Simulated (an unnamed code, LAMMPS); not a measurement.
## How settings change the result for amorphous SiO1.7 (154 atoms)

Aim: see how far forces, energy and pressure of amorphous SiO1.7 (154 atoms) move when the settings change, and what each change costs. A setting counts as converged where the r.m.s. difference of forces stays under 1 % of the r.m.s. force.

Method: Kohn-Sham DFT, PBE, PAW (set soft_2), plane waves, in the unnamed code.

Most raw output is cut from this account.

### 1. Set-up

The cell holds 154 atoms: 57 Si and 97 O. Its edges and angles: a = 13.312 Å, b = 13.312 Å, c = 13.312 Å, α = 90.0°, β = 90.0°, γ = 90.0°. 154 atoms (57 Si, 97 O) placed at random at 2.22 g/cm³, melted at 5000 K for 10 ps at fixed volume with the Tersoff Si-O potential (Munetoh et al., Comput. Mater. Sci. 39, 334 (2007)). Quenched from 5000 K to 100 K at 10 K/ps and fixed volume, held 5 ps.

Limits known from the start: The quench rate of 10 K/ps is orders of magnitude faster than experiment, which tends to freeze in extra defects. The network of bonds at the start is that of the classical potential that made the cell, and needn't be the one that DFT or experiment would give. The Brillouin zone is sampled at Γ only, in a cell whose shortest periodic width is 13 Å.

### 2. The classical run that made the cell

A classical potential supplies the starting structure, since it reaches far longer times than DFT.

This step: classical MD, Tersoff Si-O potential (Munetoh et al., Comput. Mater. Sci. 39, 334 (2007)) (LAMMPS 22 Jul 2025 - Update 4).

File in.lmp:

```
# melt-quench of Si57O97
units metal
atom_style atomic
boundary p p p
region box block 0 13.3125 0 13.3125 0 13.3125
create_box 2 box
mass 1 28.0850   # Si
mass 2 15.9990   # O
create_atoms 1 random 57 16590 NULL overlap 1.79 maxtry 2000
create_atoms 2 random 97 16597 NULL overlap 1.79 maxtry 2000
pair_style tersoff
pair_coeff * * SiO.tersoff Si O
neigh_modify delay 0 every 1 check yes
thermo_style custom step time temp pe press density
thermo_modify norm yes
timestep 0.001
thermo 100
min_style cg
minimize 1e-4 1e-4 200 2000
reset_timestep 0
velocity all create 5000 16591 mom yes dist gaussian
fix lim all nve/limit 0.05
fix lan all langevin 5000 5000 0.1 16592 zero yes
thermo 500
run 1000 post no
unfix lim
unfix lan
thermo 1666
fix md all nvt temp 5000 5000 0.1
run 10000 post no
unfix md
thermo 49000
fix md all nvt temp 5000 100 0.1
run 490000 post no
unfix md
thermo 2500
fix md all nvt temp 100 100 0.1
run 5000 post no
unfix md
write_dump all custom glass.dump id type xs ys zs modify sort id
```

The run is started by

```
$ lmp -in in.lmp -log none -nocite
```

### 3. Plane-wave single point

The first run fixes the reference, at a cutoff of 420 eV.

File input.yaml:

```yaml
crystal:
  lattice:
    - [13.3125, 0.0, 0.0]
    - [0.0, 13.3125, 0.0]
    - [0.0, 0.0, 13.3125]
  atoms:
    - { symbol: Si, position: [0.4721, 0.7075, 0.69786] }
    - { symbol: Si, position: [0.06875, 0.08483, 0.38641] }
    - { symbol: Si, position: [0.40428, 0.01275, 0.56107] }
    - { symbol: Si, position: [0.67565, 0.81718, 0.64343] }
    - { symbol: Si, position: [0.90894, 0.05138, 0.67224] }
    - { symbol: Si, position: [0.36188, 0.86367, 0.32726] }
    - { symbol: Si, position: [0.99796, 0.78395, 0.16944] }
    - { symbol: Si, position: [0.3412, 0.50596, 0.59984] }
    - { symbol: Si, position: [0.74011, 0.42398, 0.54862] }
    - { symbol: Si, position: [0.12438, 0.85234, 0.3707] }
    - { symbol: Si, position: [0.44767, 0.66184, 0.27649] }
    - { symbol: Si, position: [0.51896, 0.11392, 0.03883] }
    - { symbol: Si, position: [0.1518, 0.68225, 0.75749] }
    - { symbol: Si, position: [0.33714, 0.79655, 0.12884] }
    - { symbol: Si, position: [0.03277, 0.11566, 0.95976] }
    - { symbol: Si, position: [0.09338, 0.17566, 0.60693] }
    - { symbol: Si, position: [0.64038, 0.12629, 0.73668] }
    - { symbol: Si, position: [0.82332, 0.60768, 0.87156] }
    - { symbol: Si, position: [0.54717, 0.37302, 0.41019] }
    - { symbol: Si, position: [0.59817, 0.33468, 0.01226] }
    - { symbol: Si, position: [0.02554, 0.7067, 0.54778] }
    - { symbol: Si, position: [0.8211, 0.62955, 0.63674] }
    - { symbol: Si, position: [0.83133, 0.90646, 0.50991] }
    - { symbol: Si, position: [0.01421, 0.17719, 0.19234] }
    - { symbol: Si, position: [0.76165, 0.94321, 0.81725] }
    - { symbol: Si, position: [0.32154, 0.03827, 0.11625] }
    - { symbol: Si, position: [0.82351, 0.41745, 0.00845] }
    - { symbol: Si, position: [0.2827, 0.23267, 0.74998] }
    - { symbol: Si, position: [0.89319, 0.71554, 0.37613] }
    - { symbol: Si, position: [0.47982, 0.44904, 0.18548] }
    - { symbol: Si, position: [0.8976, 0.91537, 0.99794] }
    - { symbol: Si, position: [0.16398, 0.64087, 0.10624] }
    [... 116 atom lines left out ...]
    - { symbol: O, position: [0.37494, 0.26224, 0.67146] }
    - { symbol: O, position: [0.5576, 0.776, 0.63428] }
    - { symbol: O, position: [0.25679, 0.11308, 0.19553] }
    - { symbol: O, position: [0.91265, 0.70031, 0.59821] }
    - { symbol: O, position: [0.73365, 0.68856, 0.89265] }
    - { symbol: O, position: [0.8061, 0.3666, 0.28444] }
kpoints:
  mp_grid: { grid: [1, 1, 1] }
hamiltonian:
  xc: pbe
scf:
  occupations: { method: fermi_dirac, width: 0.05 }
output:
  forces: true
  stress: true
  populations: true
  dos:
    method: { smearing: { sigma: 0.15 } }
    de: 0.1
    projected: { site_lists: { O: [O], Si: [Si] } }
  eigenvalues: true
  write_density: true
  write_potential: true
  volumetric_format: npy
```

The run is started by

```
$ dft run input.yaml --threads 4 --pin off --max-ram 8192MiB --backend cpu --events-out ev --progress --plain --runs-dir out
```

Wall time 56 s (4 threads of Intel Xeon Platinum 8259CL at 2.50GHz (Skylake/Cascade Lake), shared host); peak memory 3.6 GiB.

The program notes that the exchange-correlation potential is rough where the density is thin.

Read from the output:

* free energy: -91362.5685 eV
* free energy per atom: -593.2634 eV/atom
* SCF cycles: 17
* pressure: 1.743 GPa
* r.m.s. force component: 1.283 eV/Å
* longest force: 6.48 eV/Å
* Fermi energy: 6.316 eV
* levels partly filled by over 2 per cent: 5
* spilling of the projection: 0.01445

The r.m.s. force component of 1.3 eV/Å and the pressure of 1.7 GPa set the scale for the differences below.

### 4. Functional r2SCAN (500 eV)

The meta-GGA r2SCAN uses the kinetic energy density as well as the density and its gradient. Besides, the cutoff goes from 420 to 500 eV.

This step: Kohn-Sham DFT, r2SCAN, PAW (set soft_2), plane waves (unnamed code).

input.yaml, the sections that differ from step 3:

```yaml
hamiltonian:
  xc: r2scan
output:
  forces: true
  stress: true
  populations: intrinsic
  dos:
    method: { smearing: { sigma: 0.08 } }
    de: 0.1
    projected: { site_lists: { O: [O], Si: [Si] } }
  eigenvalues: true
# crystal, kpoints, scf: as in step 3
```

The job ended after 2.3 min (4 threads; peak memory 6.8 GiB).

Forces differ from the reference by 168 meV/Å r.m.s., 13 % of their size; the pressure by -4.7 GPa. It took 2.3 min and 18 cycles; the reference's time can't be set against it, since the two runs asked for unlike analyses.

### 5. Support functions medium

The cell is solved in localised support functions. Besides, the program derives a nominal cutoff of 464 eV for this run, against the reference's 420.

This step: Kohn-Sham DFT, PBE, PAW (set soft_2), localised support functions (medium) (unnamed code).

input.yaml, the sections that differ from step 4:

```yaml
hamiltonian:
  xc: pbe
scf:
  occupations: { method: fermi_dirac, width: 0.05 }
  eigensolver: { kind: { support_functions: { accuracy: medium } } }
  max_iter: 150
output:
  forces: true
  stress: true
  populations: true
  dos:
    method: { smearing: { sigma: 0.15 } }
    de: 0.1
    projected: { site_lists: { O: [O], Si: [Si] } }
  eigenvalues: true
# crystal, kpoints: as in step 4
```

The job ended after 5 min (4 threads; peak memory 7.5 GiB; 20 min of CPU time).

The program notes that the band table was not solved further than the SCF left it, no search for missed states was made and it switched symmetry off.

Keys that differ from the reference: support_functions.accuracy = "medium" and scf.max_iter = 150.

Forces differ from the reference by 0.64 meV/Å r.m.s., 0.05 % of their size, well within a tolerance of 1 %; the energy by -4.6 meV/atom. It took 5 min and 14 cycles; the reference's time can't be set against it, since the two runs asked for unlike analyses.

### 6. Functional RPBE

This functional strengthens the gradient correction of exchange, which tends to weaken binding against PBE.

This step: Kohn-Sham DFT, RPBE, PAW (set soft_2), plane waves (unnamed code).

input.yaml, the sections that differ from step 5:

```yaml
hamiltonian:
  xc: rpbe
scf:
  occupations: { method: fermi_dirac, width: 0.05 }
output:
  forces: true
  stress: true
  populations: true
  dos:
    method: { smearing: { sigma: 0.08 } }
    de: 0.1
    projected: { site_lists: { O: [O], Si: [Si] } }
  eigenvalues: true
# crystal, kpoints: as in step 5
```

The job ended after 55 s (4 threads; peak memory 3.6 GiB).

Forces differ from the reference by 68 meV/Å r.m.s., 5.3 % of their size; the pressure by +2.6 GPa.

### 7. Cutoff 250 eV

The basis is cut, and this run measures the price in accuracy. It goes from 420 to 250 eV.

This step: Kohn-Sham DFT, PBE, PAW (set soft_2), plane waves (unnamed code).

input.yaml, as its differences from that of step 6:

```diff
@@ -10,3 +10,3 @@
 hamiltonian:
-  xc: rpbe
+  xc: pbe
 scf:
@@ -22 +22,3 @@
   eigenvalues: true
+basis:
+  ecutwfc: "250 eV"
```

It took 31 s on 4 threads; peak memory 2.1 GiB; 1.9 min of CPU time.

The program notes that the cutoff lies under the one recommended for these potentials.

Forces differ from the reference by 103 meV/Å r.m.s., 8.1 % of their size, far over a tolerance of 1 %; the energy by +1162 meV/atom and the pressure by +1.7 GPa. The setting is coarser than the default on purpose.

### 8. Cutoff 500 eV

The basis is enlarged, to see how much basis error the reference still holds. It goes from 420 to 500 eV.

input.yaml, as its differences from that of step 7:

```diff
@@ -16,3 +16,3 @@
   stress: true
-  populations: true
+  populations: intrinsic
   dos:
@@ -23,2 +23,2 @@
 basis:
-  ecutwfc: "250 eV"
+  ecutwfc: "500 eV"
```

The job ended after 69 s (4 threads; peak memory 4.5 GiB).

Forces differ from the reference by 0.68 meV/Å r.m.s., 0.053 % of their size, well within a tolerance of 1 %; the energy by -3.0 meV/atom.

### 9. Functional LDA

LDA has no gradient correction and tends to overbind.

This step: Kohn-Sham DFT, LDA, PAW (set soft_2), plane waves (unnamed code).

input.yaml, the sections that differ from step 8:

```yaml
hamiltonian:
  xc: lda
output:
  forces: true
  stress: true
  populations: true
  dos:
    method: { smearing: { sigma: 0.15 } }
    de: 0.1
    projected: { site_lists: { O: [O], Si: [Si] } }
  eigenvalues: true
# crystal, kpoints, scf: as in step 8
# basis: removed
```

It took 53 s on 4 threads; peak memory 3.4 GiB.

Forces differ from the reference by 159 meV/Å r.m.s., 12 % of their size; the pressure by -5.8 GPa.

### 10. All settings compared

Each row is set against the plane-wave reference (Kohn-Sham DFT, PBE, PAW (set soft_2), plane waves; r.m.s. force component 1.28 eV/Å). Energies are set beside the reference only for runs with its functional, potentials and electron count. The program adds a Pulay correction for the finite basis to its stress, so pressure follows the cutoff otherwise than in a code without one. Times are for 4 threads of Intel Xeon Platinum 8259CL at 2.50GHz (Skylake/Cascade Lake), shared host. The reference's time includes grids, which some other runs skip.

```
                       run  Δ force, r.m.s. (meV/Å)  share of r.m.s. force (%)  Δ energy (meV/atom)  Δ pressure (GPa)  cycles     time  host memory (GiB)
                 reference                        -                          -                    -                 -      17     56 s                3.6
functional r2SCAN (500 eV)                      168                       13.1                    -             -4.74      18  2.3 min                6.8
  support functions medium                    0.641                       0.05                -4.61             0.002      14    5 min                7.5
           functional RPBE                     67.7                       5.28                    -              2.58      18     55 s                3.6
             cutoff 250 eV                      103                       8.05                 1162              1.72      16     31 s                2.1
             cutoff 500 eV                    0.681                     0.0531                -2.99            0.0125      17     69 s                4.5
            functional LDA                      159                       12.4                    -             -5.82      18     53 s                3.4
```

### 11. What the reference run shows

With the settings judged, the reference run is read for its physics.

Neighbours are counted within 2.12 Å (O-Si), 2.51 Å (Si-Si).

Length of the force by element and coordination:

```
element  coordination  atoms  mean length of the force (eV/Å)  spread  least  most
      O           all     97                             1.31   0.852  0.153  3.72
      O             2     84                             1.18   0.670  0.153  2.87
      O             3     13                             2.15    1.31  0.432  3.72
     Si           all     57                             2.70    1.38  0.636  6.48
     Si             3      9                             4.42    1.61   1.38  6.48
     Si             4     48                             2.38    1.05  0.636  4.71
```

Löwdin charges by element and coordination (they lack the spilled electrons, 0.076 e an atom on average):

```
element  coordination  atoms  mean charge (e)  spread   least    most
      O           all     97           -0.760  0.0187  -0.797  -0.708
      O             2     84           -0.765  0.0144  -0.797  -0.722
      O             3     13           -0.729  0.0108  -0.746  -0.708
     Si           all     57             1.50   0.285   0.500    1.77
     Si             3      9             1.10   0.237   0.500    1.40
     Si             4     48             1.57   0.226   0.882    1.77
```

Density of states as counts of states in windows of 1 eV (from the Fermi level), total and the larger projections:

```
from (eV)  to (eV)  total    O p  Si p  Si s  O s
      -14      -13   31.0   20.6   2.1   7.1  1.0
      -13      -12   31.3   21.6   3.0   5.4  1.0
      -12      -11   44.3   32.4   6.4   4.0  1.0
      -11      -10   61.5   47.4  11.2   1.5  0.6
      -10       -9   50.8   40.8   8.3   0.4  0.6
       -9       -8   39.4   32.1   5.1   0.4  1.1
       -8       -7   90.0   78.2   7.5   0.5  2.2
       -7       -6  120.2  110.1   5.9   0.5  1.6
       -6       -5   80.8   76.1   2.5   0.4  0.7
       -5       -4   22.9   19.3   1.7   1.3  0.3
       -4       -3    4.3    2.7   0.7   0.6  0.1
       -3       -2    1.9    0.6   0.9   0.3  0.1
       -2       -1    5.8    0.8   1.3   2.5  0.9
       -1        0   16.1    2.1   5.1   5.6  2.3
        0        1   30.3    4.0  14.8   6.1  3.2
        1        2   34.2    4.1  15.1   7.5  4.2
        2        3   51.0    6.0  24.5   7.4  5.2
        3        4   67.4    7.8  32.8   6.6  5.2
        4        5   73.6    8.9  33.0   7.0  3.8
```

Between -26 and -14 eV lie 206 more states.

The levels nearest the highest filled one (over half full), pooled over k-points and spins:

```
level less the highest filled one (eV)  occupation
                                -0.649           2
                                -0.514           2
                                -0.359        2.00
                                -0.264        1.99
                                -0.163        1.94
                                     0        1.15
                                0.0766       0.451
                                0.0948       0.337
                                 0.166       0.093
                                 0.242       0.021
                                 0.272       0.012
                                 0.371       0.002
```

Valence density in the ab plane at fractional z = 0.374, with atoms of Si and O within 0.2 Å of it. It is the smooth field of the valence electrons, not physical close to the nuclei.

Ten steps, logarithmic in the rise over the least value, from '0' (0.0 e/Å³) to '9' (6.6 e/Å³), each cell a mean:
```
12479974100012455421000111122333333221
01357753222223344310000000001233332100
01234444676543343210000000000112221100
12332246899744443210000000000011222110
12333345787533332210000000000011233211
11122222333211221110000000012223333321
11000000000011111111222211235775421232
31100000001234432112344322358997532344
32122322112478753212343321246886432344
33357875333578753101111111123332111233
33469996422444421000000000000000012333
33456765422332100000000000000000012344
32222322233321000011211100000000011233
11100001111110000123332222110011000111
00000000000000001234433322211122110000
00000000000000001233333221111122222221
10000000123332111122332210011123456542
10000001368864322221111101234433467652
00011112479985444432100013588754344431
11222211356754456764210013699853222211
33333211112222246764211123566532123444
54223211000000123432112332234332246897
54344431000000112211112333234444357998
33468763100001344321112233344443235665
```
Columns run along a (13.3 Å), rows up along b (13.3 Å). Atoms in or near the plane, at fractional coordinates: Si at (0.07, 0.08), Si at (0.12, 0.85), Si at (0.89, 0.72), Si at (0.26, 0.54), Si at (0.69, 0.08), Si at (0.84, 0.00), O at (0.12, 0.98), O at (0.94, 0.07), O at (0.28, 0.23), O at (0.78, 0.67), O at (0.14, 0.56), O at (0.25, 0.84).

Electrostatic potential energy in the ab plane at fractional z = 0.374, with atoms of Si and O within 0.2 Å of it. With pseudopotentials it is smooth inside the atoms' cores, unlike the true potential.

Ten even steps from '0' (-48 eV) to '9' (9 eV), each cell a mean:
```
99841159999999988999999999999841015899
99974479999988889999999999999987678999
98741147766864468999999999999999999999
98610015201564468999999999999999999999
99853357535888889999999999999999988899
99988889999999999999999999999998632478
99999999999999999999999999998666200058
99999999999999999999999999883014411368
89999999999863589999999998886347877788
66885458755653589999999999999999999887
01461015300168999999999999999999999863
01476567300168999999999999999999999862
66789998765789999999999999999999999987
99999999999999999998767899999999999999
99999999999999999985114799999999999999
99999999999999999985225799999999999999
99999999999999999988778999999987777899
99999999974468777899999999999864355699
99999999941036546899999999843575568999
98888999986677665469999999621388889999
85446899999999887579999986555899999988
61002689999999999999999840015899996224
63013799999999999999999850015876564113
88753479999999999999999986568840005678
```
Columns run along a (13.3 Å; values clipped at the 3rd and 97th percentile), rows up along b (13.3 Å). Atoms in or near the plane, at fractional coordinates: Si at (0.07, 0.08), Si at (0.12, 0.85), Si at (0.89, 0.72), Si at (0.26, 0.54), Si at (0.69, 0.08), Si at (0.84, 0.00), O at (0.12, 0.98), O at (0.94, 0.07), O at (0.28, 0.23), O at (0.78, 0.67), O at (0.14, 0.56), O at (0.25, 0.84).

Mean Löwdin charges: O -0.76, Si +1.50 e (they miss 1.4 % of the electrons, so they add up to more than the cell's charge).

[end of part 1 of 2]

[Logs are printed without paths, hosts, clocks, repeated set-up lines and the standing remarks that a program may print on its own settings, such as how far it seeks lower states.]

[Hosts, paths, dates, database ids (printed as entryN), source tags and the programs' standing remarks are cut or masked in the printed files.]
